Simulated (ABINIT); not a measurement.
# Beyond one shot: PtSe2 (P-3m1), part 2 of 3

Wanted: G0W0 and self-consistent gaps of PtSe2 (P-3m1), with the cost of the cycles.

ABINIT 10.8.3; LDA and many-body steps on it, plane waves. Known limits of the many-body steps: not at the basis limit; no spin polarisation; d states lean on the start; no spin-orbit coupling; coarse k mesh.

So far. Step 5 (evGW0, cycle 1): Against G0W0 in ABINIT (3×3×2 mesh, 128 bands, screening to 106.1 eV, Godby-Needs plasmon pole), the gap moves by +0.145 eV. This first cycle still uses the starting levels; it takes the full correction, at all points of the mesh, and its linearised value is 1.274 eV. Step 6 (evGW0, cycle 2): Against the cycle before, the gap moves by −0.097 eV.

**7. evGW0, cycle 3**

Level of this step: evGW0 on LDA, plane waves, norm-conserving pseudopotentials (ABINIT).

The input, run.abi:

```
acell 3*1.0 Angstrom
rprim 
  3.717306547987 0.000000000003 0.000000000000
  -1.858653273996 3.219281904210 0.000000000000
  0.000000000000 0.000000000000 5.820074020000
ntypat 2
znucl 78 34
natom 3
typat 1 2 2
xred 
  0.000000000000 0.000000000000 0.000000000000
  0.666666666667 0.333333333333 0.774611840000
  0.333333333333 0.666666666667 0.225388160000
pp_dirpath "pseudos"
pseudos "Pt.upf, Se.upf"
ecut 48
ngkpt 3 3 2
nshiftk 1
shiftk 0 0 0
kptopt 1
chksymbreak 0
istwfk *1
occopt 1
irdwfk 1
optdriver 4
nband 128
gwcalctyp 10
ecutsigx 48
symsigma 1
nkptgw 6
kptgw 
  0.0000000000 0.0000000000 0.0000000000
  0.3333333333 0.0000000000 0.0000000000
  0.3333333333 0.3333333333 0.0000000000
  0.0000000000 0.0000000000 0.5000000000
  0.3333333333 0.0000000000 0.5000000000
  0.3333333333 0.3333333333 0.5000000000
bdgw 
  25 39
  25 39
  25 39
  25 39
  25 39
  25 39
ecuteps 3.9
irdscr 1
ppmodel 1
irdqps 1
indata_prefix "in"
outdata_prefix "out"
tmpdata_prefix "tmp"
```

The run is started by

```
$ OMP_NUM_THREADS=1 mpirun -n 8 abinit run.abi > log
```

The program printed:

```text
.Version 10.8.3 of ABINIT. v10.8.2 released Aug 2026.

 Symmetries : space group P-3 m 1 (#164); Bravais hP (primitive hexag.)
[... echo of the input left out ...]
== DATASET  1 ==================================================================
-   mpi_nproc: 8, omp_nthreads: 1 (-1 if OMP is not activated)

--- !DatasetInfo
iteration_state: {dtset: 1, }
dimensions: {natom: 3, nkpt: 6, mband: 128, nsppol: 1, nspinor: 1, nspden: 1, mpw: 7482, }
cutoff_energies: {ecut:  48.0, pawecutdg:  -1.0, }
[...]
.  kptgw no:  4; Maximum DeltaE = (  -0.002   0.000) for band index: 13
.  kptgw no:  5; Maximum DeltaE = (  -0.011  -0.000) for band index: 15
.  kptgw no:  6; Maximum DeltaE = (  -0.004  -0.000) for band index:  2

== END DATASET(S) ==============================================================
================================================================================

 -outvars: echo values of variables after computation  --------
           etotal      0.0000000000E+00
            nband         128
             nkpt           6
          spgroup         164
 [... the other variables as echoed above ...]

 Calculation completed.
```

Wall time 27 s (8 MPI ranks of Arm Neoverse V2, shared host); peak memory 2.9 GiB; 3.6 min of CPU time.

Numbers from this step:

- quasiparticle gap on the mesh: 1.334 eV
- gap of the density functional on the mesh: 0.6754 eV
- k of the valence top: 0, 0, 0
- k of the conduction bottom: 0.3333, 0.3333, 0
- least direct quasiparticle gap on the computed points: 2.777 eV

Against the cycle before, the gap moves by +0.012 eV.

**8. evGW0, cycle 4**

run.abi is that of step 7.

The program printed:

```text
.Version 10.8.3 of ABINIT. v10.8.2 released Aug 2026.

 Symmetries : space group P-3 m 1 (#164); Bravais hP (primitive hexag.)
[... echo of the input left out ...]
== DATASET  1 ==================================================================
-   mpi_nproc: 8, omp_nthreads: 1 (-1 if OMP is not activated)

--- !DatasetInfo
iteration_state: {dtset: 1, }
dimensions: {natom: 3, nkpt: 6, mband: 128, nsppol: 1, nspinor: 1, nspden: 1, mpw: 7482, }
cutoff_energies: {ecut:  48.0, pawecutdg:  -1.0, }
[...]
.  kptgw no:  4; Maximum DeltaE = (   0.000   0.000) for band index: 13
.  kptgw no:  5; Maximum DeltaE = (   0.002  -0.000) for band index: 15
.  kptgw no:  6; Maximum DeltaE = (   0.001  -0.000) for band index:  2

== END DATASET(S) ==============================================================
================================================================================

 -outvars: echo values of variables after computation  --------
           etotal      0.0000000000E+00
            nband         128
             nkpt           6
          spgroup         164
 [... the other variables as echoed above ...]

 Calculation completed.
```

The job ended after 27 s (8 MPI ranks; peak memory 2.9 GiB; 3.6 min of CPU time).

Numbers from this step:

| Quantity | Value |
| --- | --- |
| quasiparticle gap on the mesh | 1.332 eV |
| gap of the density functional on the mesh | 0.6754 eV |
| k of the valence top | 0, 0, 0 |
| k of the conduction bottom | 0.3333, 0.3333, 0 |
| least direct quasiparticle gap on the computed points | 2.776 eV |

Against the cycle before, the gap moves by −0.002 eV.

**9. Screening, 3×3×2 mesh, 128 bands, screening to 106.1 eV**

This step: RPA screening on LDA, plane waves, norm-conserving pseudopotentials.

The input, run.abi:

```
acell 3*1.0 Angstrom
rprim 
  3.717306547987 0.000000000003 0.000000000000
  -1.858653273996 3.219281904210 0.000000000000
  0.000000000000 0.000000000000 5.820074020000
ntypat 2
znucl 78 34
natom 3
typat 1 2 2
xred 
  0.000000000000 0.000000000000 0.000000000000
  0.666666666667 0.333333333333 0.774611840000
  0.333333333333 0.666666666667 0.225388160000
pp_dirpath "pseudos"
pseudos "Pt.upf, Se.upf"
ecut 48
ngkpt 3 3 2
nshiftk 1
shiftk 0 0 0
kptopt 1
chksymbreak 0
istwfk *1
occopt 1
irdwfk 1
optdriver 3
nband 128
ecuteps 3.9
inclvkb 2
awtr 1
symchi 1
gwcalctyp 10
mbpt_sciss 0.844 eV
nqptdm 1
qptdm 
  0 0 0
indata_prefix "in"
outdata_prefix "out"
tmpdata_prefix "tmp"
```

The program printed:

```text
.Version 10.8.3 of ABINIT. v10.8.2 released Aug 2026.

 Symmetries : space group P-3 m 1 (#164); Bravais hP (primitive hexag.)
[... echo of the input left out ...]
== DATASET  1 ==================================================================
-   mpi_nproc: 8, omp_nthreads: 1 (-1 if OMP is not activated)

--- !DatasetInfo
iteration_state: {dtset: 1, }
dimensions: {natom: 3, nkpt: 6, mband: 128, nsppol: 1, nspinor: 1, nspden: 1, mpw: 7482, }
cutoff_energies: {ecut:  48.0, pawecutdg:  -1.0, }
electrons: {nelect:   6.60000000E+01, charge:   0.00000000E+00, occopt:   1.00000000E+00, tsmear:   1.00000000E-02, }

 SCREENING: Calculation of the susceptibility and dielectric matrices

 Based on a program developped by R.W. Godby, V. Olevano, G. Onida, and L. Reining.
 Incorporated in ABINIT by V. Olevano, G.-M. Rignanese, and M. Torrent.
.Using double precision arithmetic ; gwpc =  8

[... cell and pseudopotentials left out ...]
--------------------------------------------------------------------------------

 ==== K-mesh for the wavefunctions ====
 Number of points in the irreducible wedge :     6
[... list of points left out ...]
 Together with 12 symmetry operations and time-reversal symmetry
 yields    18 points in the full Brillouin Zone.

 ==== Q-mesh for the screening function ====
 Number of points in the irreducible wedge :     6
[... list of points left out ...]
 Together with 12 symmetry operations and time-reversal symmetry
 yields    18 points in the full Brillouin Zone.

 setmesh: FFT mesh size selected  =    25x   25x   45
          total number of points  =        28125

 vcoul_init : cutoff-mode = AUXILIARY_FUNCTION
 q-points for optical limit:   1
     1)      0.000010    0.000020    0.000030

 Dielectric matrix will be calculated only for some
 selected q points provided by the user through the input variables
 nqptdm and qptdm

- screening: taking advantage of time-reversal symmetry
- Maximum band index for partially occupied states nbvw = 33
- Remaining bands to be divided among processors   nbcw = 95
- Number of bands treated by each node ~11

 rdqps: reading QP wavefunctions of the previous step
        looking for file in_QPS
 file not found, 1st iteration initialized with KS eigenelements

 screening : performing a first self-consistency
 update of the energies in W by a scissor operator
 applying a scissor operator of [eV] :   0.844

 Number of electrons calculated from density =   66.0000; Expected =   66.0000
 average of density, n =  0.140421
 r_s =    1.1935
 omega_plasma =   36.1469 [eV]

 calculating chi0 at frequencies [eV] :
  1    0.000000E+00    0.000000E+00
  2    0.000000E+00    3.614692E+01

--------------------------------------------------------------------------------
  q-point number  1        q = ( 0.000000, 0.000000, 0.000000) [r.l.u.]
--------------------------------------------------------------------------------
[... chi0 elements left out ...]
 For q-point:  0.000010 0.000020 0.000030
  dielectric constant =   9.5969
  dielectric constant without local fields =  11.5930

  Average fulfillment of the sum rule on Im[epsilon] for q-point    1 :     43.02  [%]
[... wings left out ...]
== END DATASET(S) ==============================================================
================================================================================

 -outvars: echo values of variables after computation  --------
           etotal      0.0000000000E+00
            nband         128
             nkpt           6
          spgroup         164
 [... the other variables as echoed above ...]

 Calculation completed.
```

Run time: 12 s. Hardware: 8 MPI ranks; peak memory 2 GiB.

Numbers from this step:

- ε∞ with local fields, on this mesh, along the program's q direction: 9.597
- the same without local fields: 11.59
- plasma frequency: 36.15 eV
- plane waves in the screening matrix: 183

This screening uses the functional's bands under a rigid shift, the mean opening of the cycle before.

**10. Screening, 3×3×2 mesh, 128 bands, screening to 106.1 eV**

This step: RPA screening on LDA from quasiparticle energies, plane waves, norm-conserving pseudopotentials.

Edit run.abi of step 9 so:

```diff
@@ -30,7 +30,11 @@
 symchi 1
+irdqps 1
 gwcalctyp 10
-mbpt_sciss 0.844 eV
-nqptdm 1
+nqptdm 5
 qptdm 
-  0 0 0
+  0.3333333333 0.0000000000 0.0000000000
+  0.3333333333 0.3333333333 0.0000000000
+  0.0000000000 0.0000000000 0.5000000000
+  0.3333333333 0.0000000000 0.5000000000
+  0.3333333333 0.3333333333 0.5000000000
 indata_prefix "in"
```

The input, mrgscr.stdin:

```
2
merged
q0_SCR
out_SCR
1
```

The run is started by

```
$ OMP_NUM_THREADS=1 mpirun -n 8 abinit run.abi > log; mrgscr < mrgscr.stdin
```

The program printed:

```text
.Version 10.8.3 of ABINIT. v10.8.2 released Aug 2026.

 Symmetries : space group P-3 m 1 (#164); Bravais hP (primitive hexag.)
[... echo of the input left out ...]
== DATASET  1 ==================================================================
-   mpi_nproc: 8, omp_nthreads: 1 (-1 if OMP is not activated)

--- !DatasetInfo
iteration_state: {dtset: 1, }
dimensions: {natom: 3, nkpt: 6, mband: 128, nsppol: 1, nspinor: 1, nspden: 1, mpw: 7482, }
cutoff_energies: {ecut:  48.0, pawecutdg:  -1.0, }
[...]
q-point number  1        q = ( 0.333333, 0.000000, 0.000000) [r.l.u.]
--------------------------------------------------------------------------------
[... chi0 elements left out ...]
  Average fulfillment of the sum rule on Im[epsilon] for q-point    2 :     45.78  [%]

--------------------------------------------------------------------------------
  q-point number  2        q = ( 0.333333, 0.333333, 0.000000) [r.l.u.]
--------------------------------------------------------------------------------
[... chi0 elements left out ...]
  Average fulfillment of the sum rule on Im[epsilon] for q-point    3 :     43.63  [%]

 [... 3 further q-points ...]
```

The job ended after 11 s (8 MPI ranks; peak memory 1.7 GiB; 87 s of CPU time).

Numbers from this step:

```yaml
plasma_frequency: 36.15 eV
plane_waves_in_the_screening_matrix: 183
```

This screening reads the quasiparticle levels of the cycle before.

**11. evGW, cycle 1**

This step: evGW on LDA, plane waves, norm-conserving pseudopotentials.

Edit run.abi of step 10 so:

```diff
@@ -24,12 +24,10 @@
 irdwfk 1
-optdriver 3
+optdriver 4
 nband 128
-ecuteps 3.9
-inclvkb 2
-awtr 1
-symchi 1
-irdqps 1
 gwcalctyp 10
-nqptdm 5
-qptdm 
+ecutsigx 48
+symsigma 1
+nkptgw 6
+kptgw 
+  0.0000000000 0.0000000000 0.0000000000
   0.3333333333 0.0000000000 0.0000000000
@@ -39,2 +37,13 @@
   0.3333333333 0.3333333333 0.5000000000
+bdgw 
+  25 39
+  25 39
+  25 39
+  25 39
+  25 39
+  25 39
+ecuteps 3.9
+irdscr 1
+ppmodel 1
+irdqps 1
 indata_prefix "in"
```

The run is started by

```
$ OMP_NUM_THREADS=1 mpirun -n 8 abinit run.abi > log
```

The program printed:

```text
.Version 10.8.3 of ABINIT. v10.8.2 released Aug 2026.

 Symmetries : space group P-3 m 1 (#164); Bravais hP (primitive hexag.)
[... echo of the input left out ...]
== DATASET  1 ==================================================================
-   mpi_nproc: 8, omp_nthreads: 1 (-1 if OMP is not activated)

--- !DatasetInfo
iteration_state: {dtset: 1, }
dimensions: {natom: 3, nkpt: 6, mband: 128, nsppol: 1, nspinor: 1, nspden: 1, mpw: 7482, }
cutoff_energies: {ecut:  48.0, pawecutdg:  -1.0, }
[...]
.  kptgw no:  4; Maximum DeltaE = (  -0.069   0.000) for band index:  1
.  kptgw no:  5; Maximum DeltaE = (  -0.057  -0.000) for band index:  1
.  kptgw no:  6; Maximum DeltaE = (  -0.095   0.001) for band index: 14

== END DATASET(S) ==============================================================
================================================================================

 -outvars: echo values of variables after computation  --------
           etotal      0.0000000000E+00
            nband         128
             nkpt           6
          spgroup         164
 [... the other variables as echoed above ...]

 Calculation completed.
```

Wall time 27 s (8 MPI ranks); peak memory 2.9 GiB.

Numbers from this step:

* quasiparticle gap on the mesh: 1.414 eV
* gap of the density functional on the mesh: 0.6754 eV
* k of the valence top: 0, 0, 0
* k of the conduction bottom: 0.3333, 0.3333, 0
* least direct quasiparticle gap on the computed points: 2.911 eV

Against G0W0 in ABINIT (3×3×2 mesh, 128 bands, screening to 106.1 eV, Godby-Needs plasmon pole), the gap moves by +0.140 eV.

**12. Screening, 3×3×2 mesh, 128 bands, screening to 106.1 eV**

This step: RPA screening on LDA, plane waves, norm-conserving pseudopotentials.

The input, run.abi:

```
acell 3*1.0 Angstrom
rprim 
  3.717306547987 0.000000000003 0.000000000000
  -1.858653273996 3.219281904210 0.000000000000
  0.000000000000 0.000000000000 5.820074020000
ntypat 2
znucl 78 34
natom 3
typat 1 2 2
xred 
  0.000000000000 0.000000000000 0.000000000000
  0.666666666667 0.333333333333 0.774611840000
  0.333333333333 0.666666666667 0.225388160000
pp_dirpath "pseudos"
pseudos "Pt.upf, Se.upf"
ecut 48
ngkpt 3 3 2
nshiftk 1
shiftk 0 0 0
kptopt 1
chksymbreak 0
istwfk *1
occopt 1
irdwfk 1
optdriver 3
nband 128
ecuteps 3.9
inclvkb 2
awtr 1
symchi 1
gwcalctyp 10
mbpt_sciss 0.963 eV
nqptdm 1
qptdm 
  0 0 0
indata_prefix "in"
outdata_prefix "out"
tmpdata_prefix "tmp"
```

The program printed:

```text
.Version 10.8.3 of ABINIT. v10.8.2 released Aug 2026.

 Symmetries : space group P-3 m 1 (#164); Bravais hP (primitive hexag.)
[... echo of the input left out ...]
== DATASET  1 ==================================================================
-   mpi_nproc: 8, omp_nthreads: 1 (-1 if OMP is not activated)

--- !DatasetInfo
iteration_state: {dtset: 1, }
dimensions: {natom: 3, nkpt: 6, mband: 128, nsppol: 1, nspinor: 1, nspden: 1, mpw: 7482, }
cutoff_energies: {ecut:  48.0, pawecutdg:  -1.0, }
[...]
[... chi0 elements left out ...]
 For q-point:  0.000010 0.000020 0.000030
  dielectric constant =   9.3828
  dielectric constant without local fields =  11.3069

  Average fulfillment of the sum rule on Im[epsilon] for q-point    1 :     43.20  [%]
[... wings left out ...]
== END DATASET(S) ==============================================================
================================================================================

 -outvars: echo values of variables after computation  --------
           etotal      0.0000000000E+00
            nband         128
             nkpt           6
          spgroup         164
 [... the other variables as echoed above ...]

 Calculation completed.
```

The job ended after 12 s (8 MPI ranks; peak memory 1.9 GiB).

This step gave:

```yaml
eps_infinity_with_local_fields_on_this_mesh_along_the_program_s_q_direction: 9.383
the_same_without_local_fields: 11.31
plasma_frequency: 36.15 eV
plane_waves_in_the_screening_matrix: 183
```

This screening uses the functional's bands under a rigid shift, the mean opening of the cycle before.

(Part 2 of 3 ends here.)

[Paths, hosts, dates, memory and timing lines, banners, echoed tables and standing remarks are left out of the program output.]

[Logs are printed without paths, hosts, clocks, repeated set-up lines and the standing remarks that a program may print on its own settings, such as how far it seeks lower states.]

[Runs of the session that timed out or met a known fault of the program may be left out.]

[Hosts, paths, dates, database ids (printed as entryN), source tags and the programs' standing remarks are cut or masked in the printed files.]

[G0W0 gaps are taken among the corrected bands and points alone; a level outside them can change the order at an edge.]

[Where the unnamed code stands beside ABINIT at settings called matched, ABINIT's density can come from a denser mesh and the files from another edition; pairs whose starting gaps differed by over 0.03 eV were left out, so agreement reads better than it is.]
